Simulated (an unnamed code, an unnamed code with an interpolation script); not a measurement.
Planning a run of the unnamed code on MgF2 (Sellaite). The input:

```yaml
crystal:
  lattice:
    - [4.625, 0.0, 0.0]
    - [0.0, 4.625, 0.0]
    - [0.0, 0.0, 3.052]
  atoms:
    - { symbol: Mg, position: [0.0, 0.0, 0.0] }
    - { symbol: Mg, position: [0.5, 0.5, 0.5] }
    - { symbol: F, position: [0.303, 0.303, 0.0] }
    - { symbol: F, position: [0.197, 0.803, 0.5] }
    - { symbol: F, position: [0.697, 0.697, 0.0] }
    - { symbol: F, position: [0.803, 0.197, 0.5] }
kpoints:
  mp_grid: { grid: [4, 4, 6] }
hamiltonian:
  xc: pbe
  pseudopotentials: { kind: paw, paw: { folder: soft_1 } }
scf:
  occupations: { method: fixed }
gw:
  n_empty_bands: 272
  ecut_chi: 150.0
  qp_bands: [v12, c2]
  screening: { model: godby_needs }
```

```sh
dft run input.yaml --threads 3 --pin off --max-ram 92160MiB --backend cuda --events-out ev --progress --plain --runs-dir out --devices 1 --max-vram 13GiB
```

**Question.** How long will it take on 1 × NVIDIA H100 80GB HBM3 (shared by 6 runs) with 3 threads of AMD EPYC 7R13 (Zen 3), shared host, and how much memory?

It took 78 s; on shared hardware allow 39 s to 2.6 min. Peak host memory was 2.1 GiB. The sizes that set the cost: 1259 plane waves a state, 24 irreducible k points, 296 bands summed, 267 plane waves in the screening and 8 SCF cycles.

The screening grows as filled bands × empty bands × pairs of k points, times the square of the screening basis for the matrix.

[Paths, hosts, dates, memory and timing lines, banners, echoed tables and standing remarks are left out of the program output.]

[Logs are printed without paths, hosts, clocks, repeated set-up lines and the standing remarks that a program may print on its own settings, such as how far it seeks lower states.]

[Runs of the session that timed out or met a known fault of the program may be left out.]

[Hosts, paths, dates, database ids (printed as entryN), source tags and the programs' standing remarks are cut or masked in the printed files.]
